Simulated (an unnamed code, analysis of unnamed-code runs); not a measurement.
# MgB2C2 (Pnnm): V_C, q = +1, part 2 of 2

One charge state (+1) of a vacancy in MgB2C2 (Pnnm), run in a cell of 60 host atoms with 1 C taken out.

unnamed code; plane-wave PAW DFT, PBEsol; relaxation and single points of a defect supercell at fixed charge in a uniform background.

So far: The structure; Relaxation, PBEsol.

**3. Single point**

Level of this step: plane-wave PAW DFT, PBEsol; single point of a charged defect supercell on the structure relaxed with PBEsol; PAW set soft_1 (unnamed code).

This run also reports how far each state near the gap is spread, and the spin density at the nuclei.

File qp1_M1.point/input.yaml:

```yaml
crystal:
  checkpoint: "../qp1_M1.relax_smeared.run"
  host: checkpoint
total_charge: 1
basis:
  ecutwfc: 420
  xc_grid: 2
hamiltonian:
  xc: pbesol
  pseudopotentials: { kind: paw, paw: { folder: soft_1 }, xc_functional: pbe }
kpoints:
  mp_grid: { grid: [1, 1, 1] }
magnetization:
  spin_polarized: true
  initial_magnetization: 1
  spin_locking: { lock_magnetization: hard }
scf:
  occupations: { method: fermi_dirac, width: 0.01 }
  max_iter: 60
output:
  forces: true
  eigenvalues: true
  charged_corrections:
    epsilon: [10.49, 6.47, 9.36]
    static_epsilon: [15.97, 10.3, 13.23]
    defect_position: [0.502565, 0.718251, 0.5]
  eigenstates: { localisation: true }
  populations: true
  efg: {}
  band_densities: [{ bands: [v1, v1] }, { bands: [c1, c1] }]
  write_density: true
  write_potential: true
  volumetric_format: npy
checkpoint:
  read: "../qp1_M1.relax_smeared.run"
  write: "../qp1_M1.point.run"
  compress: false
  write_wavefunctions: false
  write_every: 100000
```

Launch:

```bash
$ dft run input.yaml --threads 4 --pin off --max-ram 7536MiB --backend cpu --events-out ev --progress --plain --runs-dir out
```

Numbers of over 12 decimals in the logs are rounded to 6 here.

Output:

```text
[...]
Warning: the atoms were moved onto the symmetric positions of the space group found under crystal.symmetry.tolerance 1.0e-5 (fractional; [...]
Warning: checkpoint.read: the run can stay near the saved state's solution: 37 site(s) moved relative to the saved geometry (max |Δs| = 5.996e-6 fractional); [...]
crystal.checkpoint: the structure is that of <dir>, a `relax` run, at its step 9: its result, under pbesol at a charge of 1 e; 59 atoms read, 0 with a starting moment; crystal.structure_sha256 for this input is
[...]
Crystal: 59 atoms, lattice volume = 549.435 Å³
Basis set: ecut = 420 eV, 10723 PW (Γ), exchange–correlation on 120×120×120 points (8 copies of the dense FFT grid, shifted against one another)
Bands: 201, of which v1, the nominal top of the filled ones, is band 142 counted from 1 (141 counted from 0)
Symmetry: 2 space group operations
[...]
k-points: 1
[...]
Starting moments: Σ|m| = 1 μB on 59 of 59 sites; this step starts from the density that it was given
[...]
iter 1 solved again at ethr=7.70e-8 eV; its pass at ethr=3.10e-3 eV (dr2=2.18e-4 eV) is discarded
SCF iter   1: F=—  HF=-32296.550580 eV  |F-HF|=—  |Δ(HF+E_count)|=         —  Δρ=6.96e-7 (↑6.74e-7 ↓6.96e-7)  dr2=1.13e-8  dr2_m=2.77e-10  M=1.000 μB ∫|m|=1.192 μB  β_m=0.30  ethr=7.70e-8  ⟨swp⟩=6.0  Hψ=3167  notcnv=0
eigensolver tolerance schedule: the retry pair's looser diagonalisation over-reported the residual by 19322.25 of it (diagonalisation noise at 0.92 of the residual, at the tolerance the schedule requests for it); [...]
[...]
SCF iter   2: F=—  HF=-32296.550732 eV  |F-HF|=—  |Δ(HF+E_count)|=   1.53e-4  Δρ=4.34e-7 (↑4.20e-7 ↓4.34e-7)  dr2=4.30e-9  dr2_m=1.37e-10  M=1.000 μB ∫|m|=1.192 μB  β_m=0.46  ethr=3.98e-12  ⟨swp⟩=13.0  Hψ=2975  notcnv=0
SCF iter   3: F=-32296.550732 eV  HF=-32296.550732 eV  |F-HF|=2.36e-10  |Δ(HF+E_count)|=  8.15e-10  Δρ=2.23e-7 (↑2.19e-7 ↓2.23e-7)  dr2=1.35e-9  dr2_m=2.33e-11  M=1.000 μB ∫|m|=1.192 μB  ethr=1.52e-12  ⟨swp⟩=5.0  Hψ=1759  notcnv=0
SCF 1 converged in 3 iterations: F = -32296.550732 eV  dr2 = 1.35e-9
[...]
SCF converged after 3 iterations
Magnetization: 1.0000 μB (142.0000 up, 141.0000 down)
Absolute magnetization: 1.1917 μB (∫|ρ↑−ρ↓|, with the PAW one-centre terms)
[...]
Per-site moments (μB) at R_I (Å): [(0.00483183, 0.950632), (0.0016991, 0.943439), (0.00200237, 0.953268), [... 56 left out ...]
Free energy (F): -32296.550732 eV
[...]
Internal energy: -32296.550732 eV  (E = F + TS)
E sigma→0 (E₀):  -32296.550732 eV
Fermi energy:    8.682957 (↑ 8.941937, ↓ 8.174254) eV
[...]
--- Forces (eV/Å), atoms counted from 1 ---
  atom   1  Mg    -0.00014040    -0.00013026    -0.00015731
  atom   2  Mg     0.00012324    -0.00097806     0.00054244
  [... 19 atoms left out ...]
  atom  22  Mg     0.00131645    -0.00117887     0.00000000
  [... 1 atom left out ...]
  atom  24  Mg    -0.00018990     0.00031426     0.00109716
  [... 3 atoms left out ...]
  atom  28  B      0.00101725     0.00101583     0.00000000
  atom  29  B     -0.00113771    -0.00072471     0.00036999
  [... 8 atoms left out ...]
  atom  38  C      0.00189747    -0.00044633    -0.00020343
  atom  39  C     -0.00136388     0.00064775     0.00080446
  [... 3 atoms left out ...]
  atom  43  Mg    -0.00018990     0.00031426    -0.00109716
  [... 4 atoms left out ...]
  atom  48  B     -0.00113771    -0.00072471    -0.00036999
  [... 9 atoms left out ...]
  atom  58  C      0.00189747    -0.00044633     0.00020343
  atom  59  C     -0.00136388     0.00064775    -0.00080446
  max |Σ_I F_I| component: 5.44e-5 eV/Å
--- PAW observables at the nuclei: V_zz in 10²¹ V/m², potentials from the cell's mean, atoms counted from 1 ---
  [... 42 lines on atoms farther from the defect left out ...]
  atom  22  Mg V_zz =    +0.974651   η = 0.3483   by run symmetry: allowed
            electrostatic potential = -1101.804352 V   contact ρ = 7792.470023 e/Å³   contact ρ_s (e/Å³): all electrons +0.098881, valence +0.108012
  [... 2 lines on atoms farther from the defect left out ...]
  atom  24  Mg V_zz =    +0.503333   η = 0.7460   by run symmetry: allowed
[...]
atom  28  B  V_zz =    -2.686139   η = 0.2908   by run symmetry: allowed
[...]
atom  29  B  V_zz =    -3.164908   η = 0.1366   by run symmetry: allowed
[...]
atom  38  C  V_zz =    +2.694288   η = 0.4179   by run symmetry: allowed
[...]
atom  39  C  V_zz =    +2.924781   η = 0.3850   by run symmetry: allowed
[...]
atom  43  Mg V_zz =    +0.503333   η = 0.7460   by run symmetry: allowed
[...]
atom  48  B  V_zz =    -3.164908   η = 0.1366   by run symmetry: allowed
[...]
atom  58  C  V_zz =    +2.694288   η = 0.4179   by run symmetry: allowed
[...]
atom  59  C  V_zz =    +2.924781   η = 0.3850   by run symmetry: allowed
[...]
F Makov-Payne    = n/a  (the rows are of the electrons' constant alone; dft place-levels tells what screens the charge)
[...]
--- Band table (eV) ---
[...]
--- Löwdin populations: 59 sites ---
  site symbol       q [e]    m [muB]
     0     Mg      8.3151     0.0033
     1     Mg      8.3139     0.0009
  [... 19 atoms left out ...]
    21     Mg      8.3539     0.0108
  [... 1 atom left out ...]
    23     Mg      8.3551     0.0280
  [... 3 atoms left out ...]
    27      B      3.3598     0.2168
    28      B      3.2203     0.0697
  [... 8 atoms left out ...]
    37      C      4.5712     0.0150
    38      C      4.5656     0.0034
  [... 3 atoms left out ...]
    42     Mg      8.3551     0.0280
  [... 4 atoms left out ...]
    47      B      3.2203     0.0697
  [... 9 atoms left out ...]
    57      C      4.5712     0.0150
    58      C      4.5656     0.0034
  spilling = 0.005209 (of n_electrons = 283.000000)
--- Band densities, each state counted as filled ---
  window                                       electrons  max residual (eV)  cut levels
  bands: [v1, v1]                    1.000000 + 1.000000             7.9e-5           0
  bands: [c1, c1]                    1.000000 + 1.000000             1.4e-5           0
```

Wall time 9.3 s (4 threads of Arm Neoverse V2, shared host); peak memory 0.9 GiB.

States next to the filling edge at the first k-point, on the run's own zero (eigenstates.tsv). The participation number counts the atoms that a state is spread over, of 59; bands count from 0.

| spin | band | energy (eV) | occupation | participation | largest share on | share |
| --- | --- | --- | --- | --- | --- | --- |
| down | 135 | 6.739 | 1.00 | 20.0 | C13 | 0.10 |
| down | 136 | 6.810 | 1.00 | 24.5 | C13 | 0.07 |
| down | 137 | 6.837 | 1.00 | 22.4 | C16 | 0.07 |
| down | 138 | 7.003 | 1.00 | 25.1 | C34 | 0.12 |
| down | 139 | 7.485 | 1.00 | 23.2 | C36 | 0.05 |
| down | 140 | 7.529 | 1.00 | 43.3 | C17 | 0.04 |
| down | 141 | 8.819 | 0.00 | 26.2 | B28 | 0.12 |
| down | 142 | 9.395 | 0.00 | 31.4 | B30 | 0.05 |
| down | 143 | 9.396 | 0.00 | 38.5 | B27 | 0.06 |
| down | 144 | 9.611 | 0.00 | 24.3 | B9 | 0.14 |
| down | 145 | 10.403 | 0.00 | 28.9 | B6 | 0.06 |
| up | 136 | 6.792 | 1.00 | 23.2 | C13 | 0.08 |
| up | 137 | 6.825 | 1.00 | 20.9 | C16 | 0.08 |
| up | 138 | 6.969 | 1.00 | 24.0 | C34 | 0.13 |
| up | 139 | 7.481 | 1.00 | 23.3 | C36 | 0.05 |
| up | 140 | 7.510 | 1.00 | 43.8 | C17 | 0.04 |
| up | 141 | 8.547 | 1.00 | 25.2 | B28 | 0.13 |
| up | 142 | 9.341 | 0.00 | 37.7 | B29 | 0.06 |
| up | 143 | 9.350 | 0.00 | 31.4 | B29 | 0.05 |
| up | 144 | 9.540 | 0.00 | 25.4 | B9 | 0.13 |
| up | 145 | 10.362 | 0.00 | 26.2 | B29 | 0.08 |
| up | 146 | 10.406 | 0.00 | 29.9 | B26 | 0.07 |

Under PBEsol at the zone centre alone, the highest filled state is spin up, spread over 25 of 59 atoms, and the lowest empty one, 0.27 eV above it, is spin down, spread over 26 of 59 atoms.

Löwdin populations of the atoms near the centre, and their excess over far atoms of the same element, which can also hold differences between inequivalent host sites (the log counts sites from 0):

| atom | distance from the centre (Å) | electrons | excess |
| --- | --- | --- | --- |
| B28 | 1.59 | 3.360 | 0.209 |
| B48 | 1.72 | 3.220 | 0.069 |
| B29 | 1.73 | 3.220 | 0.069 |
| Mg22 | 2.29 | 8.354 | 0.039 |
| Mg43 | 2.33 | 8.355 | 0.040 |
| Mg24 | 2.34 | 8.355 | 0.040 |
| C58 | 2.67 | 4.571 | -0.027 |
| C38 | 2.68 | 4.571 | -0.027 |

The largest moments in the atoms' spheres: B28 0.04, C33 0.02, B12 0.02, Mg24 0.02, Mg43 0.02, Mg22 0.02 μB.

Isotropic hyperfine couplings from the contact spin densities (Fermi contact term with core polarisation, no dipolar part), the largest:

| atom | isotope | distance from the centre (Å) | contact spin density (e/Å³) | A (MHz) |
| --- | --- | --- | --- | --- |
| B28 | 11B | 1.59 | 0.137 | 29.1 |
| Mg24 | 25Mg | 2.34 | 0.46 | -18.7 |
| Mg43 | 25Mg | 2.33 | 0.46 | -18.7 |
| C34 | 13C | 3.76 | 0.0966 | 16.1 |
| B25 | 11B | 3.53 | 0.0569 | 12.1 |
| C36 | 13C | 3.85 | 0.0549 | 9.1 |
| C56 | 13C | 3.85 | 0.0549 | 9.1 |
| B30 | 11B | 4.09 | 0.0253 | 5.4 |
| B49 | 11B | 4.08 | 0.0253 | 5.4 |
| B12 | 11B | 5.93 | 0.0227 | 4.8 |

Spin density in the ab plane at fractional z = 0.500, through the centre, with atoms of Mg and B and C within 0.45 Å of it.

Ten even steps from '0' (-0.44 × 1e-2 e/Å³) to '9' (9.31 × 1e-2 e/Å³), each cell a mean:
```
000000000000000000011000
000000000000001110000000
000000000001112111110000
000000000001223221111000
000000000000123322110000
000000000000123432110000
000000001100013553210000
000000011110002686310000
000000011221101499410000
000000011222211135310000
000000011233332342100000
000000011223333344100000
000000011112222222100000
000000110000111111000000
000001121000000000000000
100000112110000000000001
210000001111000000000001
321000000000000000000001
221000000000000000000012
410000000000000000000013
210000000000000000000012
110000000000000000000011
000000000000000000000000
000000000000000000111000
```
Columns run along a (8.5 Å), rows up along b (8.5 Å). Atoms in or near the plane, at fractional coordinates: Mg at (0.00, 0.51), Mg at (0.51, 0.98), B at (0.31, 0.43), B at (0.80, 0.92), B at (0.19, 0.07), B at (0.70, 0.58), C at (0.01, 0.22), C at (0.50, 0.28), C at (0.00, 0.78).

Valence density in the ab plane at fractional z = 0.500, through the centre, with atoms of Mg and B and C within 0.45 Å of it. It is the smooth field of the valence electrons, not physical close to the nuclei.

Values in e/Å³, 13 rows by 16 columns, each cell a mean:
```
 0  0  0  0  0  0  0  4 15  3  0  0  1  0  0  0
 1  0  0  0  0  0  0  0  0  0  0  0  0  1  1  1
 1  1  0  0  0  0  0  0  0  0  0  0  0  0  1  2
 1  1  0  0  0  0  0  0  0  0  0  0  0  0  0  1
 0  0  0  0  0  0  0  0  0  0  0  0  0  0  0  0
 5  0  0  0  0  0  0  0  0  0  0  0  1  0  0  6
17  2  0  0  1  0  0  0  0  0  0  0  0  0  0  8
 1  0  0  0  0  1  1  1  0  0  0  0  0  0  0  0
 0  0  0  0  0  1  1  1  1  0  0  0  0  0  0  1
 1  1  0  0  0  0  0  1  2  1  0  0  0  0  0  1
 2  1  1  0  0  0  0  0  1  1  0  0  0  0  0  1
 1  1  1  0  0  0  0  0  0  0  0  0  0  0  0  0
 0  0  0  1  1  0  0  7 10  1  0  0  0  0  0  0
```
Columns run along a (8.5 Å), rows up along b (8.5 Å). Atoms in or near the plane, at fractional coordinates: Mg at (0.00, 0.51), Mg at (0.51, 0.98), B at (0.31, 0.43), B at (0.80, 0.92), B at (0.19, 0.07), B at (0.70, 0.58), C at (0.01, 0.22), C at (0.50, 0.28), C at (0.00, 0.78).

Electrostatic potential energy in the ab plane at fractional z = 0.500, through the centre, with atoms of Mg and B and C within 0.45 Å of it. With pseudopotentials it is smooth inside the atoms' cores, unlike the true potential.

Ten even steps from '0' (-52 eV) to '9' (12 eV), each cell a mean:
```
999988899861004886335899
999999999985115887333699
899999999998767898533688
489999999999988999866763
048999999999999999999850
027999999999999999999972
458999999999999999999997
889999999999999878999999
899999999999998535899888
689999999999998423589864
048999999999998632488720
016898668999999865689830
005887335899999998899861
447897333699999999999987
888998633688999999999998
999999876753589999999998
689999999840059999999976
158999999962028999999962
027999999996448999999971
226889999999889999999995
767546899999999999999998
987423689877789999999999
998532589852268999999999
999854689830017898778999
```
Columns run along a (8.5 Å; values clipped at the 3rd and 97th percentile), rows up along b (8.5 Å). Atoms in or near the plane, at fractional coordinates: Mg at (0.00, 0.51), Mg at (0.51, 0.98), B at (0.31, 0.43), B at (0.80, 0.92), B at (0.19, 0.07), B at (0.70, 0.58), C at (0.01, 0.22), C at (0.50, 0.28), C at (0.00, 0.78).

From the caveats of place-levels on the PBEsol run of this state at the zone centre alone, each cut to its opening words:

- charge +1 (1 μB): it parts from the run at its places by a charge that spreads by about 2.1 Å along one vector (1.3 Å or more is wide), by its potential at epsilon [10.49, 6.47, [...]
- charge +1 (1 μB): its only k-point is the zone centre, where a defect's energies can be off by tenths of an eV or more
- charge +1 (1 μB): its alignment with the host at atomic sites is doubtful: the mean over the far sites moves by -0.0775 eV from their farther parts to their nearer, more than [...]
- charge +1 (1 μB): the far atoms show a dipole or second moment of the defect's charge, for which the correction takes or leaves out 0.091 eV: further moments aren't read, and [...]
- charge +1 (1 μB): its displacements don't fall off away from the defect: farther atoms stand 0.032 Å off the host's places
- charge +1 (1 μB): flagged: stability check not made

**4. What came out**

```
charge                                                                 : +1
total moment                                                           : 1.00 μB, locked in the input
energy gained in the first finished relaxation of this state as set up : 2.31 eV, from the randomly displaced start
largest displacement from the ideal sites                              : 0.14 Å
atoms nearest to the centre                                            : B 1.59, B 1.72, B 1.73, Mg 2.29, Mg 2.33, Mg 2.34 Å
highest filled state at the first k-point                              : spin up, spread over 25 of 59 atoms
lowest empty state at the first k-point                                : 0.27 eV above it, spin down, spread over 26 of 59 atoms
```

In words: At charge +1 the cell relaxes by 2.31 eV from its start (a figure that depends in part on that start) in its first finished relaxation; after the last one (PBEsol) atoms stand up to 0.14 Å from the ideal sites; at the first k-point the highest filled state is spread over 25 of 59 atoms and the lowest empty one lies 0.27 eV above it. place-levels (PBEsol) holds charge +1 at 1 μB, and puts (+2/+1) at 0.29 eV and (+1/0) at 0.51 eV above the valence top, with a gap of 1.25 eV. The energy fell by 2.311 eV from the randomly displaced start; against the sites as typed, B48 ends farthest off, by 0.14 Å, once the mean shift is taken out. Against a neutral run at the same places, place-levels reads the difference in charge as wide (2.13 Å where it is widest against the cell, wide from 1.34 Å); the carrier so read can be that of either run. Under PBEsol the spin or a carrier reads as spread out; as far as it is, those hyperfine couplings shrink as the cell grows and aren't those of a centre alone. Keep in mind: sampling at the zone centre alone can move energies of charged and open-shell states by tenths of an eV or more in cells of this size; the images are only 8.3 Å apart; PBEsol makes the gap too small and tends to spread out bound carriers.

[Logs are printed without paths, hosts, clocks, repeated set-up lines and the standing remarks that a program may print on its own settings, such as how far it seeks lower states.]

[Hosts, paths, dates, database ids (printed as entryN), source tags and the programs' standing remarks are cut or masked in the printed files.]

[A defect's name tells the site on which it was built; relaxed atoms can leave that site.]

[For some hosts the program warned that the k-mesh of the response run may be too coarse for force constants and the static dielectric constant; such warnings are not shown here.]
